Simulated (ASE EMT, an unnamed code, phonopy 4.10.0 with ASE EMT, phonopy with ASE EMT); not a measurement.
# Cu3Pd (Pm-3m once relaxed): interatomic potentials against DFT phonons, part 4 of 5

Aim: how well do published interatomic potentials give the phonons of Cu3Pd (Pm-3m once relaxed)?

unnamed code; DFT LDA, scalar-relativistic, plane waves, PAW (first level; the others are named where they enter).

So far, highest frequency (cm⁻¹): step 6 (linear response in the unnamed code, LDA) 276; step 9 (from forces to phonons, ASE EMT EMT (own cell)) 253.

## Step 12: Thermal conductivity, ASE EMT EMT (own cell)

Level of this step: effective-medium theory potential (ASE EMT).

Heat is carried by phonons until they scatter; pairs of atoms within 4.5 Å are displaced together for the third-order constants that set the scattering.

Input file kappa.py:

```python
import os
import numpy as np
from ase.io import read, write
from ase.calculators.emt import EMT
import json
from ase import Atoms
from phono3py import Phono3py
from phonopy.interface.calculator import read_crystal_structure

def calculator(label):
    return EMT()

def forces_on(cells, stem):
    out = []
    for i, c in enumerate(cells):
        if c is None:
            out.append(np.zeros((natoms, 3)))
            continue
        atoms = Atoms(c.symbols, cell=c.cell, scaled_positions=c.scaled_positions, pbc=True)
        atoms.calc = calculator(stem)
        f = atoms.get_forces()
        out.append(f - f.mean(axis=0))
    return np.array(out)

cell, info = read_crystal_structure('POSCAR', interface_mode='vasp')
ph3 = Phono3py(cell, supercell_matrix=[3, 3, 3], primitive_matrix='P')
ph3.generate_displacements(distance=0.03, cutoff_pair_distance=4.5)
cells = ph3.supercells_with_displacements
natoms = len(ph3.supercell)
print(sum(c is not None for c in cells), 'displaced supercells of', natoms, 'atoms', flush=True)
ph3.forces = forces_on(cells, 'disp')
ph3.produce_fc3()
ph3.produce_fc2()
ph3.symmetrize_fc3()
ph3.symmetrize_fc2()
ph3.mesh_numbers = [10, 10, 10]
ph3.init_phph_interaction()
ph3.run_thermal_conductivity(temperatures=[100, 200, 300, 400, 600, 800], is_isotope=False)
tc = ph3.thermal_conductivity
for t, k in zip(tc.temperatures, tc.kappa[0]):
    print(f'T {t:5.0f} K  kappa (xx yy zz yz xz xy)', np.round(k, 3), 'W/mK')
json.dump(dict(kappa=tc.kappa[0].tolist(), freq=tc.frequencies.tolist(), gamma=tc.gamma[0, 2].tolist(), mode_kappa=tc.mode_kappa[0, 2, :, :, :3].mean(-1).tolist(),
               velocity=np.linalg.norm(tc.group_velocities, axis=-1).tolist(), points=int(tc.grid_weights.sum()), cells=sum(c is not None for c in cells)), open('kappa.json', 'w'))
```

Input file POSCAR:

```
Cu Pd
 1.0000000000000000
     3.6709616000000009    0.0000000000000000    0.0000000000000000
     0.0000000000000000    3.6709616000000009    0.0000000000000000
     0.0000000000000000    0.0000000000000000    3.6709616000000009
 Cu  Pd 
   3   1
Direct
  0.0000000000000000  0.5000000000000000  0.5000000000000000
  0.5000000000000000  0.0000000000000000  0.5000000000000000
  0.5000000000000000  0.5000000000000000  0.0000000000000000
  0.0000000000000000  0.0000000000000000  0.0000000000000000
```

Command:

```
OMP_NUM_THREADS=2 python kappa.py
```

Output:

```text
159 displaced supercells of 108 atoms
T   100 K  kappa (xx yy zz yz xz xy) [17.297 17.297 17.297 -0.     0.     0.   ] W/mK
T   200 K  kappa (xx yy zz yz xz xy) [ 8.329  8.329  8.329 -0.     0.     0.   ] W/mK
T   300 K  kappa (xx yy zz yz xz xy) [ 5.542  5.542  5.542 -0.     0.     0.   ] W/mK
T   400 K  kappa (xx yy zz yz xz xy) [ 4.156  4.156  4.156 -0.     0.     0.   ] W/mK
T   600 K  kappa (xx yy zz yz xz xy) [ 2.771  2.771  2.771 -0.     0.     0.   ] W/mK
T   800 K  kappa (xx yy zz yz xz xy) [ 2.078  2.078  2.078 -0.     0.     0.   ] W/mK
```

It took 58 s on 2 threads of Arm Neoverse V1, shared host; 81 s of CPU time.

Worked out from the results:

- lattice thermal conductivity at 300 K: 5.542 W/(m K)
- mean free path below which half the heat is carried: 5.76 nm

Relaxation-time approximation, tetrahedra, no isotope scattering. Lattice thermal conductivity, xx against temperature:

```
temperature (K)  lattice thermal conductivity, xx (W/(m K))
            100                                        17.3
            200                                        8.33
            300                                        5.54
            400                                        4.16
            600                                        2.77
            800                                        2.08
```

The cumulative conductivity at 300 K (mean of xx, yy, zz) by wavenumber:

```
wavenumber (cm⁻¹)  cumulative conductivity at 300 K (mean of xx, yy, zz) (W/(m K))
                0                                                                0
               13                                                                0
               26                                                             0.06
               35                                                            0.246
               48                                                            0.687
               61                                                             0.86
               74                                                             1.35
               87                                                             1.78
               96                                                             2.12
              108                                                             2.48
              122                                                             2.82
              134                                                             3.48
              148                                                             3.95
              160                                                             4.36
              169                                                             4.54
              182                                                             4.98
              195                                                             5.20
              208                                                             5.36
              221                                                             5.41
              230                                                             5.47
              243                                                             5.54
              256                                                             5.54
```

Three-phonon scattering, over irreducible modes of the mesh. Lifetimes at 300 K:

```
from (cm⁻¹)  to (cm⁻¹)  median lifetime (ps)
         21         42                    15
         42         63                  3.89
         63         84                  2.36
         84        106                  1.77
        106        127                   2.1
        127        148                  2.16
        148        169                  2.67
        169        190                  2.28
        190        211                  1.25
        211        232                 0.895
        232        253                 0.674
```

Above 300 K the conductivity falls as T^-1.00, as three-phonon scattering should give. Half of the heat at 300 K travels in modes with free paths under 5.8 nm. In this metal it is the lattice part alone; electrons, which carry most of the heat and also scatter phonons, are left out.

## Step 13: Displaced cells, ASE EMT EMT

Input file forces.py:

```python
import os
import numpy as np
from ase.io import read, write
from ase.calculators.emt import EMT
from glob import glob

def calculator(label):
    return EMT()

forces = []
for name in sorted(glob('POSCAR-*')):
    atoms = read(name, format='vasp')
    atoms.calc = calculator(name.replace('POSCAR', 'disp'))
    forces.append(atoms.get_forces())
    print(name, 'energy', round(atoms.get_potential_energy(), 6), 'eV  largest force', round(float(abs(forces[-1]).max()), 5), 'eV/A', flush=True)
np.save('forces.npy', np.array(forces))
```

Input file POSCAR:

```
Cu Pd
 1.0000000000000000
     3.6115468431109559   -0.0000000000000000    0.0000000000000000
    -0.0000000000000000    3.6115468431109559    0.0000000000000000
     0.0000000000000000    0.0000000000000000    3.6115071981046851
 Cu  Pd 
   3   1
Direct
  0.0000000000000000  0.4999999999999999  0.5000000000000000
  0.4999999999999999 -0.0000000000000000  0.5000000000000000
  0.4999999999999999  0.4999999999999999  0.0000000000000000
  0.0000000000000000  0.0000000000000000  0.0000000000000000
```

Input file displace.py:

```python
import phonopy
from phonopy.interface.calculator import read_crystal_structure, write_supercells_with_displacements

cell, info = read_crystal_structure('POSCAR', interface_mode='vasp')
ph = phonopy.Phonopy(cell, supercell_matrix=[3, 3, 3], primitive_matrix='P')
ph.generate_displacements(distance=0.02)
write_supercells_with_displacements('vasp', ph.supercell, ph.supercells_with_displacements)
ph.save('phonopy_disp.yaml')
print(len(ph.supercells_with_displacements), 'displaced supercells of', len(ph.supercell), 'atoms')
```

Command:

```
python displace.py
OMP_NUM_THREADS=2 python forces.py
```

Output:

```text
POSCAR-001 energy -2.05444 eV  largest force 0.11949 eV/A
POSCAR-002 energy -2.054547 eV  largest force 0.14629 eV/A
POSCAR-003 energy -2.053769 eV  largest force 0.17872 eV/A
```

It took 0.71 s on 2 threads; 0.71 s of CPU time.

The largest force components lie between 0.12 and 0.18 eV/Å.

## Step 14: Force constants by phonopy, ASE EMT EMT

Input file phonons.py:

```python
import numpy as np
import phonopy

ph = phonopy.load('phonopy_disp.yaml', produce_fc=False, is_nac=False)
f = np.load('forces.npy')
ph.forces = f - f.mean(axis=1, keepdims=True)
ph.produce_force_constants()
ph.symmetrize_force_constants()
ph.run_mesh([3, 3, 3], is_gamma_center=True)
for q, w, x in zip(ph.mesh.qpoints, ph.mesh.weights, ph.mesh.frequencies):
    print('q', np.round(q, 4), 'weight', w, 'THz', np.round(x, 3))
ph.run_mesh([15, 15, 15], is_gamma_center=True)
ph.run_thermal_properties(temperatures=[100, 300], cutoff_frequency=0.05)
for t, F, S, C in zip(*ph.thermal_properties.thermal_properties):
    print(f'T {t:.0f} K  F {F:.3f} kJ/mol  S {S:.3f} J/K/mol  Cv {C:.3f} J/K/mol')
```

Command:

```
python phonons.py
```

Output:

```text
q [0. 0. 0.] weight 1 THz [-0.    -0.     0.     5.161  5.161  5.161  6.262  6.262  6.262  8.508
  8.508  8.508]
q [0.3333 0.     0.    ] weight 4 THz [2.821 2.822 4.101 4.82  4.821 5.074 6.181 6.674 6.675 7.364 7.95  7.951]
q [0.3333 0.3333 0.    ] weight 4 THz [2.382 4.051 4.06  4.284 5.338 5.353 5.836 6.359 7.089 7.364 7.576 7.652]
q [0.     0.     0.3333] weight 2 THz [2.823 2.823 4.101 4.822 4.822 5.074 6.182 6.673 6.673 7.365 7.95  7.95 ]
q [0.3333 0.     0.3333] weight 8 THz [2.381 4.05  4.06  4.284 5.338 5.352 5.836 6.358 7.089 7.364 7.576 7.653]
q [0.3333 0.3333 0.3333] weight 8 THz [2.907 2.909 3.808 3.808 4.52  5.155 5.421 5.421 7.043 7.919 8.334 8.335]
T 100 K  F 12.165 kJ/mol  S 34.406 J/K/mol  Cv 57.473 J/K/mol
T 300 K  F -4.366 kJ/mol  S 121.425 J/K/mol  Cv 92.925 J/K/mol
```

Numbers from this step:

| Property | Result |
| --- | --- |
| mean frequency | 185.2 cm⁻¹ |
| Debye temperature (second moment) | 361 K |
| logarithmic mean frequency | 173.8 cm⁻¹ |
| highest optical zone-centre mode (no LO-TO term) | 283.8 cm⁻¹ |
| lowest optical zone-centre mode | 172.2 cm⁻¹ |
| lowest mode on the q mesh (acoustic ones at the zone centre apart) | 79.43 cm⁻¹ |
| zero-point energy per atom | 34.43 meV |
| heat capacity at 300 K | 23.23 J/(mol atoms K) |
| vibrational entropy at 300 K | 30.36 J/(mol atoms K) |

No LO-TO term; unit eigenvectors of the mass-weighted matrix. Modes at Γ, with each element's share of the kinetic energy:

```
mode  frequency (cm⁻¹)  Cu %  Pd %
   1               0.0    64    36
   2               0.0    64    36
   3               0.0    64    36
   4             172.2    63    37
   5             172.2    63    37
   6             172.2    63    37
   7             208.9   100     0
   8             208.9   100     0
   9             208.9   100     0
  10             283.8    73    27
  11             283.8    73    27
  12             283.8    73    27
```

Frequencies (cm⁻¹) at each irreducible wavevector; negative means imaginary. Frequencies by wavevector:

```
       q (fractions)  star  mode 1  mode 2  mode 3  mode 4  mode 10  mode 11  mode 12
               0 0 0     1       0       0       0   172.2    283.8    283.8    283.8
          0.3333 0 0     4    94.1   94.14   136.8   160.8    245.7    265.2    265.2
     0.3333 0.3333 0     4   79.47   135.1   135.4   142.9    245.7    252.7    255.2
          0 0 0.3333     2   94.17   94.17   136.8   160.8    245.7    265.2    265.2
     0.3333 0 0.3333     8   79.43   135.1   135.4   142.9    245.6    252.7    255.3
0.3333 0.3333 0.3333     8   96.97   97.03     127     127    264.1      278      278
```

Phonopy, no LO-TO term. Phonon branches along the path, in cm⁻¹:

```
    point  branch 1  branch 2  branch 3  branch 4  branch 9  branch 10  branch 11  branch 12
        Γ         0         0         0       172       209        284        284        284
  halfway        72        72       105       168       215        262        273        273
        X       125       125       141       141       239        239        250        250
  halfway       113       114       146       149       230        237        246        255
        M       107       111       111       158       218        250        250        251
  halfway        60       104       151       153       228        258        262        263
        Γ         0         0         0       172       209        284        284        284
  halfway        83        83       145       145       203        254        270        270
        R        94        94        94       107       256        289        289        289
  halfway       112       115       132       132       228        253        267        275
        X       125       125       141       141       239        239        250        250
jump to R        94        94        94       107       256        289        289        289
  halfway       105       105       107       136       243        275        276        276
        M       107       111       111       158       218        250        250        251
```

Phonopy on the run's constants, 15x15x15 mesh, Gaussian sigma 2.3 cm-1. Phonon density of states against wavenumber; read off at these points; values in 1/cm⁻¹/cell:

```
wavenumber (cm⁻¹)       Cu       Pd
            -10.0        0        0
              0.0   1.0e-4   6.0e-5
             10.0   1.0e-5   1.0e-5
             20.0   5.3e-4   3.0e-4
             30.0  0.00144   8.1e-4
             40.0  0.00155   8.7e-4
             50.0  0.00469  0.00264
             60.0  0.00543  0.00310
             70.0  0.00753  0.00436
             80.0   0.0122  0.00724
             90.0   0.0147  0.00912
            100.0   0.0300   0.0255
            101.8   0.0322   0.0262
            110.0   0.0320   0.0236
            111.8   0.0336   0.0241
            120.0   0.0321   0.0206
            130.0   0.0280   0.0140
            140.0   0.0392   0.0176
            150.0   0.0375   0.0221
            160.0   0.0524   0.0223
            170.0   0.0648   0.0237
            180.0   0.0458  0.00940
            190.0   0.0416  0.00312
            200.0   0.0482  0.00341
            210.0   0.0726  0.00408
            211.7   0.0758  0.00394
            220.0   0.0595  0.00656
            230.0   0.0434  0.00584
            240.0   0.0344  0.00427
            250.0   0.0557   0.0107
            257.6   0.0711   0.0218
            260.0   0.0687   0.0238
            267.6   0.0672   0.0267
            270.0   0.0576   0.0231
            280.0   0.0252   0.0102
            290.0  0.00230   1.0e-3
            300.0        0        0
```

(Part 4 of 5 ends here.)

[Host names and launcher messages were left out of these logs when they were recorded.]

[Logs are printed without paths, hosts, clocks, repeated set-up lines and the standing remarks that a program may print on its own settings, such as how far it seeks lower states.]

[Hosts, paths, dates, database ids (printed as entryN), source tags and the programs' standing remarks are cut or masked in the printed files.]
